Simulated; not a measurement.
# Charge state −2 of B_P in BP (F-43m), part 2 of 2

Aim: the structure, spin and electronic states of B_P in BP (F-43m) with charge −2. The model is a cell of 54 host atoms with 1 P taken out and 1 B put in.

Plane-wave PAW DFT, r2SCAN; relaxation and single points of a defect supercell at fixed charge in a uniform background.

So far: Starting point; Geometry, r2SCAN.

## 3. Single point on the relaxed structure

Level of this step: plane-wave PAW DFT, r2SCAN; single point of a charged defect supercell on the structure relaxed with r2SCAN.

This run also reports how far each state near the gap is spread.

qm2.point/input.yaml reads:

```yaml
crystal:
  checkpoint: "../qm2.relax.run"
  host: checkpoint
total_charge: -2
basis:
  ecutwfc: 500
  xc_grid: 2
hamiltonian:
  xc: r2scan
kpoints:
  mp_grid: { grid: [2, 2, 2], shift: [0.5, 0.5, 0.5] }
scf:
  occupations: { method: fixed }
  max_iter: 60
output:
  forces: true
  eigenvalues: true
  charged_corrections:
    epsilon: 9.31
    static_epsilon: 9.42
    defect_position: [0.25, 0.583333, 0.583333]
  eigenstates: { localisation: true }
  populations: true
checkpoint:
  read: "../qm2.relax.run"
  write: "../qm2.point.run"
  compress: false
  write_wavefunctions: false
  write_every: 100000
```

Started as:

```sh
> dft run input.yaml --threads 4 --pin off --max-ram 7536MiB --backend cpu --events-out ev --progress --plain --runs-dir out
```

Numbers of over 12 decimals in the logs are rounded to 6 here.

The program printed:

```text
[...]
crystal.checkpoint: the structure is that of <dir>, a `relax` run, at its step 6: its result, under r2scan at a charge of -2 e; 54 atoms read, 0 with a starting moment; crystal.structure_sha256 for this input is
[...]
Crystal: 54 atoms, lattice volume = 630.197 Å³
Basis set: ecut = 500 eV, 16049 PW (Γ), exchange–correlation on 144×144×144 points (8 copies of the dense FFT grid, shifted against one another)
Bands: 162, of which v1, the nominal top of the filled ones, is band 108 counted from 1 (107 counted from 0)
Symmetry: 1 space group operations
[...]
k-points: 4 of 8 (time reversal used)
[...]
SCF iter   1: F=—  HF=-24126.302552 eV  |F-HF|=—  |Δ(HF+E_count)|=         —  Δρ=5.26e-7  dr2=1.50e-9  dr2_τ=4.03e-11  ethr=2.21e-12  ⟨swp⟩=3.0  Hψ=1529  notcnv=0
[...]
SCF iter   2: F=-24126.302552 eV  HF=-24126.302552 eV  |F-HF|=4.62e-10  |Δ(HF+E_count)|=  7.71e-10  Δρ=3.29e-7  dr2=5.32e-10  dr2_τ=1.26e-11  ethr=1.00e-12  ⟨swp⟩=2.0  Hψ=1096  notcnv=0
SCF 1 converged in 2 iterations: F = -24126.302552 eV  dr2 = 5.32e-10
[...]
SCF converged after 2 iterations
Free energy (F): -24126.302552 eV
[...]
Internal energy: -24126.302552 eV  (E = F + TS)
E sigma→0 (E₀):  -24126.302552 eV
Fermi energy:    9.264368 eV
[...]
--- Forces (eV/Å), atoms counted from 1 ---
  atom   1  B     -0.00093187    -0.00049327     0.00093666
  atom   2  P     -0.00360372    -0.00118901    -0.00001899
  [... 5 atoms left out ...]
  atom   8  P      0.00311887     0.00181638     0.00315534
  [... 1 atom left out ...]
  atom  10  B     -0.00532370    -0.00801495    -0.00528249
  [... 3 atoms left out ...]
  atom  14  P      0.00035912    -0.00179021     0.00197619
  [... 2 atoms left out ...]
  atom  17  B     -0.00454956     0.00431689     0.00359435
  [... 11 atoms left out ...]
  atom  29  B      0.00268036    -0.00497051     0.00284841
  [... 3 atoms left out ...]
  atom  33  B      0.00450962     0.00334073    -0.00462929
  [... 1 atom left out ...]
  atom  35  B      0.00531277     0.00238453     0.00336444
  [... 10 atoms left out ...]
  atom  46  P      0.00360466     0.00046737     0.00226367
  [... 1 atom left out ...]
  atom  48  P      0.00343985     0.00330451    -0.00419266
  [... 3 atoms left out ...]
  atom  52  P     -0.00049687    -0.00315204     0.00192565
  [... 2 atoms left out ...]
  max |Σ_I F_I| component: 2.25e-3 eV/Å
--- Charged-cell corrections in eV (Makov–Payne, q = -2.000 e, ε = 9.310 of the electrons, 9.420 with the ions) ---
[...]
E_corr1          = +1.042108  (monopole, q²α_M/2εL)
  F Makov-Payne    = n/a  (the rows are of the electrons' constant alone; dft place-levels tells what screens the charge)
[...]
--- Band table (eV) ---
[...]
[... further k-points left out ...]
--- Löwdin populations: 54 sites ---
  site symbol       q [e]
     0      B      3.7063
     1      P      4.2757
  [... 5 atoms left out ...]
     7      P      4.2842
  [... 1 atom left out ...]
     9      B      3.3340
  [... 3 atoms left out ...]
    13      P      4.2838
  [... 2 atoms left out ...]
    16      B      3.5847
  [... 11 atoms left out ...]
    28      B      3.5847
  [... 3 atoms left out ...]
    32      B      3.5847
  [... 1 atom left out ...]
    34      B      3.5843
  [... 10 atoms left out ...]
    45      P      4.2842
  [... 1 atom left out ...]
    47      P      4.2837
  [... 3 atoms left out ...]
    51      P      4.2837
  [... 2 atoms left out ...]
  spilling = 0.008384 (of n_electrons = 216.000000)
```

It took 28 s on 4 threads of Arm Neoverse V1, shared host; peak memory 2.6 GiB; 1.8 min of CPU time.

States next to the filling edge at the first k-point, on the run's own zero (eigenstates.tsv). The participation number counts the atoms that a state is spread over, of 54; bands count from 0.

```tsv
spin	band	energy (eV)	occupation	participation	largest share on	share
both	102	7.766	2.00	41.5	B35	0.04
both	103	8.250	2.00	34.5	B10	0.08
both	104	8.250	2.00	34.5	B10	0.08
both	105	8.633	2.00	12.8	B35	0.19
both	106	9.264	2.00	19.6	B29	0.13
both	107	9.264	2.00	19.6	B10	0.13
both	108	10.860	0.00	51.6	P20	0.03
both	109	10.861	0.00	51.6	P42	0.02
both	110	10.904	0.00	50.5	B37	0.03
both	111	11.195	0.00	46.6	P20	0.03
both	112	11.195	0.00	46.6	B25	0.03
```

Under r2SCAN at the first k-point of a 2×2×2 shifted mesh, the highest filled state is spread over 20 of 54 atoms, and the lowest empty one, 1.60 eV above it, is spread over 52 of 54 atoms.

Valence electrons by atom (Löwdin), nearest atoms first, with the excess over far atoms of the same element, which can also hold differences between inequivalent host sites (the log counts sites from 0):

```tsv
atom	distance from the centre (Å)	electrons	excess
B10	0.01	3.334	-0.375
B17	1.81	3.585	-0.124
B33	1.82	3.585	-0.124
B35	1.82	3.584	-0.125
B29	1.82	3.585	-0.124
P46	3.16	4.284	0.007
P52	3.16	4.284	0.007
P48	3.17	4.284	0.007
```

From the caveats of place-levels on the r2SCAN run of this state at a 2×2×2 shifted mesh, each cut to its opening words:

- charge −2: how wide its charge is, is not read beside other atoms or cores, and a band state would take no correction
- charge −2: its alignment with the host at atomic sites is doubtful: the mean over the far sites moves by +0.1240 eV from their farther parts to their nearer, more than [...]

## 4. What came out

* charge: −2
* total moment: none, the run has no spin polarisation
* energy gained in the first finished relaxation of this state as set up: 2.30 eV, from the randomly displaced start
* largest displacement from the ideal sites: 0.15 Å
* neighbours of B10: B 1.82, B 1.82, B 1.82, B 1.82, P 3.17, P 3.17, P 3.17, P 3.17, P 3.17, P 3.17, P 3.17, P 3.17, P 3.17, P 3.17 Å
* correction by place-levels, image charge and alignment (r2SCAN): 1.34 eV
* move of B10 off its site: 0.00 Å
* highest filled state at the first k-point: spread over 20 of 54 atoms
* lowest empty state at the first k-point: 1.60 eV above it, spread over 52 of 54 atoms

At charge −2 the cell relaxes by 2.30 eV from its start (a figure that depends in part on that start) in its first finished relaxation; after the last one (r2SCAN) atoms stand up to 0.15 Å from the ideal sites; at the first k-point the highest filled state is spread over 20 of 54 atoms and the lowest empty one lies 1.60 eV above it. place-levels (r2SCAN) holds charge −2 at 0 μB, and puts (−1/−2) at 0.70 eV above the valence top, with a gap of 1.41 eV. The energy fell by 2.302 eV from the randomly displaced start; against the sites as typed, B35 ends farthest off, by 0.15 Å, once the mean shift is taken out. Limits: r2SCAN makes the gap too small and tends to spread out bound carriers.

[Logs are printed without paths, hosts, clocks, repeated set-up lines and the standing remarks that a program may print on its own settings, such as how far it seeks lower states.]

[Hosts, paths, dates, database ids (printed as entryN), source tags and the programs' standing remarks are cut or masked in the printed files.]

[A defect's name tells the site on which it was built; relaxed atoms can leave that site.]

[For some hosts the program warned that the k-mesh of the response run may be too coarse for force constants and the static dielectric constant; such warnings are not shown here.]
